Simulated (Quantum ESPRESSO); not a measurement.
**Core-hole calculation of the F K edge in TlF (Fmmm)**

What does one-electron theory with a core hole give for the F K edge of TlF (Fmmm)?

Calculated with Quantum ESPRESSO 7.5; X-ray absorption near-edge structure, plane-wave PAW PBE, one-electron final states by a Lanczos continued fraction, without spin-orbit coupling.

The database entry behind the starting cell is an old determination (1935), so it need not match the best structure at ambient conditions.

### 1. The starting structure

The structure is orthorhombic, space group Fmmm (No. 69). Conventional cell: a = 5.180 Å, b = 5.495 Å, c = 6.080 Å, α = 90.00°, β = 90.00°, γ = 90.00°. Nearest to Tl lie 2 F at 2.59 Å. F has 2 Tl at 2.59 Å nearest. Farther neighbours and most contacts between anions are not listed.

As a file:

```cif
data_structure
_symmetry_space_group_name_H-M 'Fmmm'
_symmetry_Int_Tables_number 69
_cell_length_a 5.1800
_cell_length_b 5.4950
_cell_length_c 6.0800
_cell_angle_alpha 90.000
_cell_angle_beta 90.000
_cell_angle_gamma 90.000
_cell_volume 173.06
loop_
_atom_site_label
_atom_site_type_symbol
_atom_site_symmetry_multiplicity
_atom_site_Wyckoff_symbol
_atom_site_fract_x
_atom_site_fract_y
_atom_site_fract_z
_atom_site_occupancy
Tl1 Tl 4 a 0.00000 0.00000 0.00000 1
F1 F 4 b 0.50000 0.00000 0.00000 1
```

### 2. The field without a hole

A plain self-consistent run shows whether there is a gap, which decides the set-up of the core-hole run.

File scf.in:

```
&control
   calculation='scf', prefix='x', pseudo_dir='../pp', outdir='tmp', tprnfor=.true.
/
&system
   ibrav=0, nat=2, ntyp=2, nbnd=14
   ecutwfc=57, ecutrho=360
   occupations='smearing', smearing='mv', degauss=0.015
/
&electrons
   conv_thr=2.0e-08, electron_maxstep=120
   mixing_beta=0.5
/
ATOMIC_SPECIES
Tl 1.0 Tl.pbe-dn-kjpaw.UPF
F3 1.0 F.pbe-n-kjpaw.UPF
CELL_PARAMETERS angstrom
  0.00000000 2.74750000 3.04000000
  2.59000000 0.00000000 3.04000000
  2.59000000 2.74750000 0.00000000
ATOMIC_POSITIONS crystal
Tl   0.00000000 0.00000000 0.00000000
F3   0.50000000 0.50000000 0.50000000
K_POINTS automatic
8 8 8 0 0 0
```

File Tl.pbe-dn-kjpaw.ld1.in:

```
&input
   title='Tl', zed=81., rel=1, iswitch=3, dft='PBE',
   config='[Xe] 4f14 6s2 6p1 5d10'
/
&inputp
   file_pseudopw='Tl.pbe-dn-kjpaw.UPF', author='',
   lpaw=.true.,
   pseudotype=3,
   lloc=-1,
   rcloc=2.1,
   which_augfun='PSQ',
   rmatch_augfun_nc=.true.,
   nlcc=.true.,
   new_core_ps=.true.,
   rcore=1.6,
   tm=.true.,
   lgipaw_reconstruction=.true., use_paw_as_gipaw=.true.
/
6
6S  1  0  2.00  0.00  1.70  2.00  0.0
6S  1  0  0.00  4.00  1.70  2.00  0.0
6P  2  1  1.00  0.00  2.20  2.40  0.0
6P  2  1  0.00  6.00  2.20  2.40  0.0
5D  3  2 10.00  0.00  1.40  1.60  0.0
5D  3  2  0.00  7.60  1.40  1.60  0.0
```

File F.pbe-n-kjpaw.ld1.in:

```
&input
   title='F', zed=9., rel=1, iswitch=3, dft='PBE',
   config='[He] 2s2 2p5'
/
&inputp
   file_pseudopw='F.pbe-n-kjpaw.UPF', author='',
   lpaw=.true.,
   pseudotype=3,
   lloc=-1,
   rcloc=0.9,
   which_augfun='PSQ',
   rmatch_augfun_nc=.true.,
   nlcc=.true.,
   new_core_ps=.true.,
   rcore=0.7,
   tm=.true.,
   lgipaw_reconstruction=.true., use_paw_as_gipaw=.true.
/
4
2S  1  0  2.00  0.00  1.00  1.30  0.0
2S  1  0  0.00  0.40  1.00  1.30  0.0
2P  2  1  5.00  0.00  0.90  1.40  0.0
2P  2  1  0.00  0.15  0.90  1.40  0.0
```

Launch:

```console
$ OMP_NUM_THREADS=1 mpirun --oversubscribe --bind-to none -np 4 pw.x -nk 4 -in scf.in > scf.out
```

Log:

```text
     [... banner and references ...]
using ibrav=0 with symmetry is DISCOURAGED, use correct ibrav instead

     G-vector sticks info
     --------------------

     Using Slab Decomposition

     bravais-lattice index     =            0
     lattice parameter (alat)  =       7.7433  a.u.
     unit-cell volume          =     291.9696 (a.u.)^3
     number of atoms/cell      =            2
     number of atomic types    =            2
     number of electrons       =        20.00
     number of Kohn-Sham states=           14
     kinetic-energy cutoff     =      57.0000  Ry
     charge density cutoff     =     360.0000  Ry
     scf convergence threshold =      2.0E-08
     mixing beta               =       0.5000
     number of iterations used =            8  plain     mixing
     Exchange-correlation= SLA  PW   PBX  PBC
                           (   1   4   3   4   0   0   0)

     celldm(1)=   7.743349  celldm(2)=   0.000000  celldm(3)=   0.000000
     celldm(4)=   0.000000  celldm(5)=   0.000000  celldm(6)=   0.000000

     crystal axes: (cart. coord. in units of alat)
               a(1) = (   0.000000   0.670514   0.741897 )
               a(2) = (   0.632077   0.000000   0.741897 )
               a(3) = (   0.632077   0.670514   0.000000 )

     reciprocal axes: (cart. coord. in units 2 pi/alat)
               b(1) = ( -0.791043  0.745697  0.673948 )
               b(2) = (  0.791043 -0.745697  0.673948 )
               b(3) = (  0.791043  0.745697 -0.673948 )

     PseudoPot. #1 for Tl:     Pseudo is Projector augmented-wave + core cor, Zval = 13.0

     ../pp/F.pbe-n-kjpaw.UPF
     Pseudo is Projector augmented-wave + core cor, Zval =  7.0
     Shape of augmentation charge: PSQ
     Using radial grid of 1105 points,  4 beta functions with:
                l(1) =   0
                l(2) =   0
                l(3) =   1
                l(4) =   1
     Q(r) pseudized with 0 coefficients

     atomic species   valence    mass     pseudopotential
     Tl               13.00     1.00000     Tl( 1.00)
     F3                7.00     1.00000     F ( 1.00)

      8 Sym. Ops., with inversion, found

   Cartesian axes

     site n.     atom                  positions (alat units)
         1        Tl     tau(   1) = (   0.0000000   0.0000000   0.0000000  )
         2        F3     tau(   2) = (   0.6320767   0.6705138   0.7418970  )

     number of k points=    95  Marzari-Vanderbilt smearing, width (Ry)=  0.0150
                       cart. coord. in units 2pi/alat
        k(    1) = (   0.0000000   0.0000000   0.0000000), wk =   0.0039062
        k(    2) = (   0.0988804   0.0932121  -0.0842435), wk =   0.0312500
        k(    3) = (   0.1977608   0.1864242  -0.1684870), wk =   0.0312500
        k(    4) = (   0.2966412   0.2796363  -0.2527305), wk =   0.0312500
        k(    5) = (  -0.3955216  -0.3728484   0.3369740), wk =   0.0156250
[...]
k(   93) = (   0.3955216  -0.7456968   0.0000000), wk =   0.0078125
        k(   94) = (   0.5932824  -0.7456968   0.0000000), wk =   0.0078125
        k(   95) = (   0.0000000   0.0000000  -0.6739480), wk =   0.0039062

     Dense  grid:    33717 G-vectors     FFT dimensions: (  48,  45,  45)

     Smooth grid:    16945 G-vectors     FFT dimensions: (  40,  40,  36)

     Initial potential from superposition of free atoms

     starting charge      19.9951, renormalised to      20.0000
     Starting wfcs are   13 randomized atomic wfcs +    1 random wfcs
     Checking if some PAW data can be deallocated...

     per-process dynamical memory:    39.7 Mb

     Self-consistent Calculation

     iteration #  1     ecut=    57.00 Ry     beta= 0.50
     Davidson diagonalization with overlap
     ethr =  1.00E-02,  avg # of iterations =  4.0

     total energy              =    -896.10969665 Ry
     estimated scf accuracy    <       0.31092916 Ry

[...]
k =-0.1978-0.5593 0.5055 (  2122 PWs)   bands (ev):

[...]
k = 0.0000-0.3728 0.3370 (  2114 PWs)   bands (ev):

[...]
k = 0.5933 0.0000 0.0000 (  2120 PWs)   bands (ev):

[...]
k = 0.0000-0.5593 0.5055 (  2127 PWs)   bands (ev):

[...]
k =-0.7910 0.0000 0.0000 (  2120 PWs)   bands (ev):

[...]
k = 0.0000 0.1864 0.0000 (  2125 PWs)   bands (ev):

[...]
k =-0.1978 0.0000 0.1685 (  2143 PWs)   bands (ev):

[...]
k = 0.0000-0.1864 0.3370 (  2128 PWs)   bands (ev):

[...]
k = 0.0000-0.3728 0.5055 (  2127 PWs)   bands (ev):

[...]
k =-0.2966 0.6525-0.4212 (  2124 PWs)   bands (ev):

[...]
k =-0.1978 0.7457-0.5055 (  2110 PWs)   bands (ev):

[...]
k =-0.7910 0.1864 0.0000 (  2124 PWs)   bands (ev):

[...]
k =-0.1978 0.5593-0.3370 (  2120 PWs)   bands (ev):

[...]
k =-0.0989 0.6525-0.4212 (  2115 PWs)   bands (ev):

[...]
k =-0.7910 0.0000 0.1685 (  2106 PWs)   bands (ev):

[...]
k =-0.0989 0.4661-0.2527 (  2121 PWs)   bands (ev):

[...]
k = 0.0989 0.4661-0.0842 (  2111 PWs)   bands (ev):

[...]
k =-0.3955 0.0000 0.3370 (  2121 PWs)   bands (ev):

[...]
k = 0.0000 0.0000 0.3370 (  2134 PWs)   bands (ev):

[...]
k = 0.0000-0.1864 0.5055 (  2137 PWs)   bands (ev):

[...]
k =-0.1978 0.7457-0.3370 (  2111 PWs)   bands (ev):

[...]
k =-0.0989 0.6525-0.2527 (  2116 PWs)   bands (ev):

[...]
k = 0.0000 0.5593-0.1685 (  2107 PWs)   bands (ev):

[...]
k = 0.0000 0.5593 0.0000 (  2112 PWs)   bands (ev):

[...]
k =-0.2966-0.0932 0.5897 (  2122 PWs)   bands (ev):

[...]
k =-0.1978 0.0000 0.5055 (  2135 PWs)   bands (ev):

[...]
k = 0.0000 0.0000 0.5055 (  2138 PWs)   bands (ev):

[...]
k =-0.1978-0.1864 0.6739 (  2118 PWs)   bands (ev):

[...]
k =-0.0989-0.0932 0.5897 (  2133 PWs)   bands (ev):

[...]
k =-0.7910 0.5593 0.0000 (  2126 PWs)   bands (ev):

[...]
k =-0.7910 0.0000 0.5055 (  2128 PWs)   bands (ev):

[...]
k = 0.0000-0.7457 0.0000 (  2112 PWs)   bands (ev):

[...]
k = 0.1978-0.7457 0.0000 (  2120 PWs)   bands (ev):

[...]
k = 0.3955-0.7457 0.0000 (  2120 PWs)   bands (ev):

   -15.3604  -3.7280  -3.7206  -3.6912  -3.6413  -3.6292   1.4431   2.5260
     2.6912   5.3421   9.7554  10.7149  11.7399  20.1737

          k = 0.5933-0.7457 0.0000 (  2128 PWs)   bands (ev):

   -15.3784  -3.8143  -3.6876  -3.6197  -3.6168  -3.5859   1.7554   2.3216
     2.8017   4.3288   9.1184  12.0773  12.8853  17.6042

          k = 0.0000 0.0000-0.6739 (  2126 PWs)   bands (ev):

   -15.3915  -3.8583  -3.6785  -3.6158  -3.5626  -3.5002   2.1428   2.6266
     2.8904   2.9271   8.9476  13.5140  13.9164  15.4827

     the Fermi energy is     6.7379 ev

!    total energy              =    -896.22401556 Ry
     total all-electron energy =    -40691.921288 Ry
     estimated scf accuracy    <          8.8E-09 Ry
     smearing contrib. (-TS)   =       0.00000000 Ry
     internal energy E=F+TS    =    -896.22401556 Ry

     The total energy is F=E-TS. E is the sum of the following terms:
     one-electron contribution =     -45.47164530 Ry
     hartree contribution      =      39.99273898 Ry
     xc contribution           =     -42.07537500 Ry
     ewald contribution        =    -113.07628506 Ry
     one-center paw contrib.   =    -735.59344918 Ry

     convergence has been achieved in  10 iterations

     Forces acting on atoms (cartesian axes, Ry/au):

     atom    1 type  1   force =    -0.00000000    0.00000000   -0.00000000
     atom    2 type  2   force =    -0.00000000    0.00000000    0.00000000

     Total force =     0.000000     Total SCF correction =     0.000000

     XML data file, charge density, pseudopotentials, collected wavefunctions

=------------------------------------------------------------------------------=
   JOB DONE.
=------------------------------------------------------------------------------=
```

The job ended after 15 s (4 MPI ranks of Arm Neoverse V1, shared host; peak memory 0.1 GiB; 59 s of CPU time).

Absorbing atoms carry a label of their own (element plus a letter or digit), as the spectrum program needs them as separate species.

The mesh shows a gap of 1.94 eV, so the hole is first treated in a charged cell, without the excited electron.

### 3. Spectrum without a core hole, F atom 2

This cheap baseline ignores the attraction of the hole: it shows the absorber's empty states as they are in the ground state.

The absorber has 2 Tl at 2.59 Å, 2 Tl at 2.75 Å and 2 Tl at 3.04 Å (distorted octahedral, site symmetry mmm).

File xspectra.in:

```
&input_xspectra
   calculation='xanes_dipole', edge='K'
   prefix='x', outdir='tmp', xiabs=2, xe0=6.8187
   xonly_plot=.false., x_save_file='xanes.sav'
   xniter=3000, xcheck_conv=20, xerror=0.005
   xcoordcrys=.false., xepsilon(1)=1, xepsilon(2)=0, xepsilon(3)=0
/
&plot
   xnepoint=413, xemin=-10, xemax=45, terminator=.true., cut_occ_states=.true.
   xgamma=0.4
/
&pseudos
   filecore='../F.wfc'
/
&cut_occ
   cut_desmooth=0.1, cut_stepl=0.05, cut_stepu=0.05, cut_ierror=1e-5
/
7 7 7 0 0 0
```

Launch:

```console
$ OMP_NUM_THREADS=1 mpirun --oversubscribe --bind-to none -np 4 xspectra.x -nk 4 -in xspectra.in > xspectra.out
```

Log:

```text
     [... banner and references ...]
Reading input_file

     calculation: xanes_dipole

     xepsilon  [cartesian coordinates]:   1.000000   0.000000   0.000000

     xonly_plot: FALSE
        => complete calculation: Lanczos + spectrum plot

     filecore (core-wavefunction file): ../F.wfc

     main plot parameters:
        cut_occ_states: TRUE
        gamma_mode:  constant
        -> using xgamma [eV]:  0.40
        xemin [eV]: -10.00
        xemax [eV]:  45.00
        xnepoint:  413
        xe0 [eV]:   6.818700 (energy zero read in input file)

[...]
Results of STEP 1 successfully written in x_save_file
     x_save_file name:
     ->  xanes.sav
     x_save_file version:  2

     ... End STEP 1 ...

     ... Begin STEP 2 ...

     The spectrum is calculated using the following parameters:
        xe0 [eV]:    6.8187
        the occupied states are elimintate from the spectrum
        xemin [eV]: -10.00
        xemax [eV]:  45.00
        xnepoint:  413
        constant broadening parameter [eV]:    0.400
        Core level energy [eV]:  -696.7
         (from electron binding energy of neutral atoms in X-ray data booklet)

     Cross-section successfully written in xanes.dat

     ... End STEP 2 ...

                                END JOB XSpectra
```

The job ended after 83 s (4 MPI ranks; peak memory 0.08 GiB).

The F K spectrum, F atom 2, no core hole (energy from the lowest empty level; intensity scaled to a mean of 1 over the first 20 eV; the points at xe0, where the cut of filled states can leave a spike, are interpolated; polarised curves are means over the symmetry-equivalent atoms):

```
E (eV)  isotropic  ε ∥ x  ε ∥ y  ε ∥ z
  -2.0       0.06   0.05   0.06   0.07
  -1.5       0.07   0.07   0.07   0.09
  -1.0       0.10   0.09   0.10   0.12
  -0.5       0.14   0.12   0.13   0.18
   0.0       0.24   0.19   0.21   0.30
   0.5       0.46   0.36   0.39   0.61
   1.0       0.90   0.55   0.66   1.48
   1.5       1.60   0.94   1.25   2.61
   2.0       1.58   1.02   1.88   1.85
   2.5       1.59   1.58   1.94   1.26
   3.0       1.61   1.64   1.73   1.45
   3.5       1.62   1.81   1.69   1.37
   4.0       1.62   1.77   1.84   1.24
   4.5       1.69   1.98   2.06   1.03
   5.0       1.57   2.34   1.58   0.78
   5.5       1.29   2.10   1.25   0.54
   6.0       1.01   1.69   1.01   0.31
   6.5       0.69   1.26   0.62   0.19
   7.0       0.45   0.80   0.41   0.15
   7.5       0.31   0.53   0.27   0.14
   8.0       0.28   0.45   0.23   0.15
   8.5       0.24   0.30   0.19   0.21
   9.0       0.28   0.28   0.20   0.37
   9.5       0.32   0.26   0.21   0.49
  10.0       0.41   0.29   0.26   0.70
  10.5       0.45   0.30   0.29   0.76
  11.0       0.44   0.25   0.31   0.77
  11.5       0.66   0.32   0.44   1.23
  12.0       0.87   0.43   0.61   1.58
  12.5       0.87   0.47   0.78   1.37
  13.0       0.94   0.48   0.89   1.47
  13.5       1.18   0.60   1.16   1.78
  14.0       1.19   0.71   1.23   1.62
  14.5       1.08   0.72   1.21   1.30
  15.0       1.32   0.88   1.59   1.49
  15.5       1.58   1.29   1.87   1.58
  16.0       1.74   1.59   1.98   1.65
  16.5       1.78   2.10   1.50   1.74
  17.0       1.44   1.70   1.00   1.62
  17.5       1.09   1.27   0.83   1.19
  18.0       1.02   1.06   1.05   0.96
  18.5       0.85   0.76   1.04   0.74
  19.0       0.69   0.55   0.98   0.54
  19.5       0.67   0.60   0.95   0.47
  20.0       0.69   0.78   0.84   0.45
  20.5       0.79   0.90   0.90   0.58
  21.0       1.05   1.15   1.15   0.84
  21.5       1.07   1.20   1.20   0.81
  22.0       1.11   1.31   1.16   0.86
  22.5       1.11   1.30   1.21   0.82
  23.0       1.07   1.22   1.20   0.78
  23.5       0.91   1.07   1.01   0.66
  24.0       0.82   0.95   0.91   0.60
  24.5       0.81   1.00   0.93   0.51
  25.0       0.79   0.94   0.95   0.49
  25.5       0.78   0.95   0.86   0.54
  26.0       0.73   0.90   0.80   0.50
  26.5       0.78   1.07   0.70   0.58
  27.0       0.69   0.99   0.52   0.57
  27.5       0.67   0.98   0.51   0.52
  28.0       0.79   1.00   0.66   0.71
  28.5       0.98   1.04   0.83   1.08
  29.0       0.92   0.89   0.79   1.08
  29.5       0.73   0.66   0.67   0.86
  30.0       0.63   0.59   0.53   0.78
  30.5       0.58   0.52   0.43   0.79
  31.0       0.63   0.56   0.43   0.91
  31.5       0.68   0.68   0.45   0.91
  32.0       0.82   0.86   0.53   1.06
```

Main maxima below 24 eV (height): 1.6 eV (1.62), 2.8 eV (1.63), 4.7 eV (1.70), 13.7 eV (1.25), 16.4 eV (1.79) and 22.3 eV (1.12). A K edge sees empty p states on the absorber.

### 4. Another broadening

The final state's lifetime shortens with energy, so measured features broaden above the edge; the saved Lanczos coefficients are redrawn with a width that grows.

File xspectra_plot.in:

```
&input_xspectra
   calculation='xanes_dipole', edge='K'
   prefix='x', outdir='tmp', xiabs=2, xe0=6.8187
   xonly_plot=.true., x_save_file='xanes.sav'
   xniter=3000, xcheck_conv=20, xerror=0.005
   xcoordcrys=.false., xepsilon(1)=1, xepsilon(2)=0, xepsilon(3)=0
/
&plot
   xnepoint=413, xemin=-10, xemax=45, terminator=.true., cut_occ_states=.true.
   gamma_mode='variable', gamma_energy(1)=4, gamma_energy(2)=25, gamma_value(1)=0.3, gamma_value(2)=2.5
/
&pseudos
   filecore='../F.wfc'
/
&cut_occ
   cut_desmooth=0.1, cut_stepl=0.05, cut_stepu=0.05, cut_ierror=1e-5
/
7 7 7 0 0 0
```

Launch:

```console
$ OMP_NUM_THREADS=1 xspectra.x -in xspectra_plot.in > xspectra_plot.out
```

Log:

```text
     [... banner and references ...]
Reading input_file
     -------------------------------------------------------------------------

     calculation: xanes_dipole

     xonly_plot: TRUE
        => only the spectrum plot

     main plot parameters:
        cut_occ_states: TRUE
        gamma_mode:  variable
        -> first, constant up to point ( 4.00, 0.30) [eV]
        -> then, linear up to point (25.00, 2.50) [eV]
        -> finally, constant up to xemax
        xemin [eV]: -10.00
        xemax [eV]:  45.00
        xnepoint:  413
[...]
xemin [eV]: -10.00
        xemax [eV]:  45.00
        xnepoint:  413
        energy-dependent broadening parameter:
         -> first, constant up to point ( 4.00, 0.30) [eV]
         -> then, linear up to point (25.00, 2.50) [eV]
         -> finally, constant up to xemax
        Core level energy [eV]:  -696.7
         (from electron binding energy of neutral atoms in X-ray data booklet)

     Cross-section successfully written in xanes.dat

     -------------------------------------------------------------------------
                                END JOB XSpectra
     -------------------------------------------------------------------------
[key lines of the parts left out:]
Fermi level [eV]:   5.8503
```

Run time: 10 s. Hardware: 1 MPI rank; peak memory 0.05 GiB.

With a Lorentzian half width 0.3 eV up to 4 eV, rising linearly to 2.5 eV at 25 eV (counted from xe0, 1.0 eV below the zero used here), the maxima are 1.4 eV (1.81), 2.1 eV (1.68), 2.8 eV (1.71), 3.4 eV (1.67), 4.5 eV (1.68) and 16.0 eV (1.25).

### 5. Supercell without a hole, the energy reference

The photon energy needs a difference of total energies, so the cell and mesh of the coming hole run are first run without a hole.

File scf.in:

```
&control
   calculation='scf', prefix='x', pseudo_dir='../pp', outdir='tmp', tprnfor=.true.
/
&system
   ibrav=0, nat=8, ntyp=2, nbnd=44
   ecutwfc=57, ecutrho=360
   occupations='fixed'
/
&electrons
   conv_thr=8.0e-08, electron_maxstep=120
   mixing_beta=0.5
/
ATOMIC_SPECIES
Tl 1.0 Tl.pbe-dn-kjpaw.UPF
F 1.0 F.pbe-n-kjpaw.UPF
CELL_PARAMETERS angstrom
  0.00000000 -5.49500000 0.00000000
  0.00000000 0.00000000 6.08000000
  -5.18000000 2.74750000 -3.04000000
ATOMIC_POSITIONS crystal
Tl   0.00000000 0.00000000 0.00000000
Tl   0.75000000 0.25000000 0.50000000
Tl   0.50000000 0.50000000 0.00000000
Tl   0.25000000 0.75000000 0.50000000
F    0.25000000 0.25000000 0.50000000
F    0.00000000 0.50000000 0.00000000
F    0.75000000 0.75000000 0.50000000
F    0.50000000 0.00000000 0.00000000
K_POINTS automatic
4 4 4 0 0 0
```

Launch:

```console
$ OMP_NUM_THREADS=1 mpirun --oversubscribe --bind-to none -np 4 pw.x -nk 4 -in scf.in > scf.out
```

Log:

```text
     [... banner and references ...]
[banner, memory and clock lines left out]
Found identity + ( -0.2500  0.2500 -0.5000) symmetry
     This is a supercell, fractional translations are disabled
     using ibrav=0 with symmetry is DISCOURAGED, use correct ibrav instead

     G-vector sticks info

     bravais-lattice index     =            0
     lattice parameter (alat)  =      10.3840  a.u.
     unit-cell volume          =    1167.8784 (a.u.)^3
     number of atoms/cell      =            8
[...]
atom    2 type  1   force =     0.00000002    0.00000000    0.00000000
     atom    3 type  1   force =     0.00000000    0.00000000    0.00000000
[...]
atom    7 type  2   force =     0.00000083    0.00000000    0.00000000
     atom    8 type  2   force =    -0.00000000    0.00000000    0.00000000

     Total force =     0.000001     Total SCF correction =     0.000009
     SCF correction compared to forces is large: reduce conv_thr to get better values

     XML data file, charge density, pseudopotentials, collected wavefunctions
[key lines of the parts left out:]
!    total energy              =   -3584.89588800 Ry
convergence has been achieved in  10 iterations
```

Run time: 53 s. Hardware: 4 MPI ranks; peak memory 0.29 GiB.

Reference energy: -2214567.172 eV with the cores included.

(Part 1 of 5 ends here.)

[Banner, clock and machine lines of the logs are left out without a mark of their own.]

[Logs are printed without paths, hosts, clocks, repeated set-up lines and the standing remarks that a program may print on its own settings, such as how far it seeks lower states.]

[Hosts, paths, dates, database ids (printed as entryN), source tags and the programs' standing remarks are cut or masked in the printed files.]

[Lists of maxima count a maximum above −3 eV only where it reaches 4 % of the highest in the window and stands out from its surroundings by 2 % of it (1.5 % where it reaches 55 %); shoulders and weaker maxima are passed over, and of the rest the first, up to two pre-edge ones and the few strongest are named.]
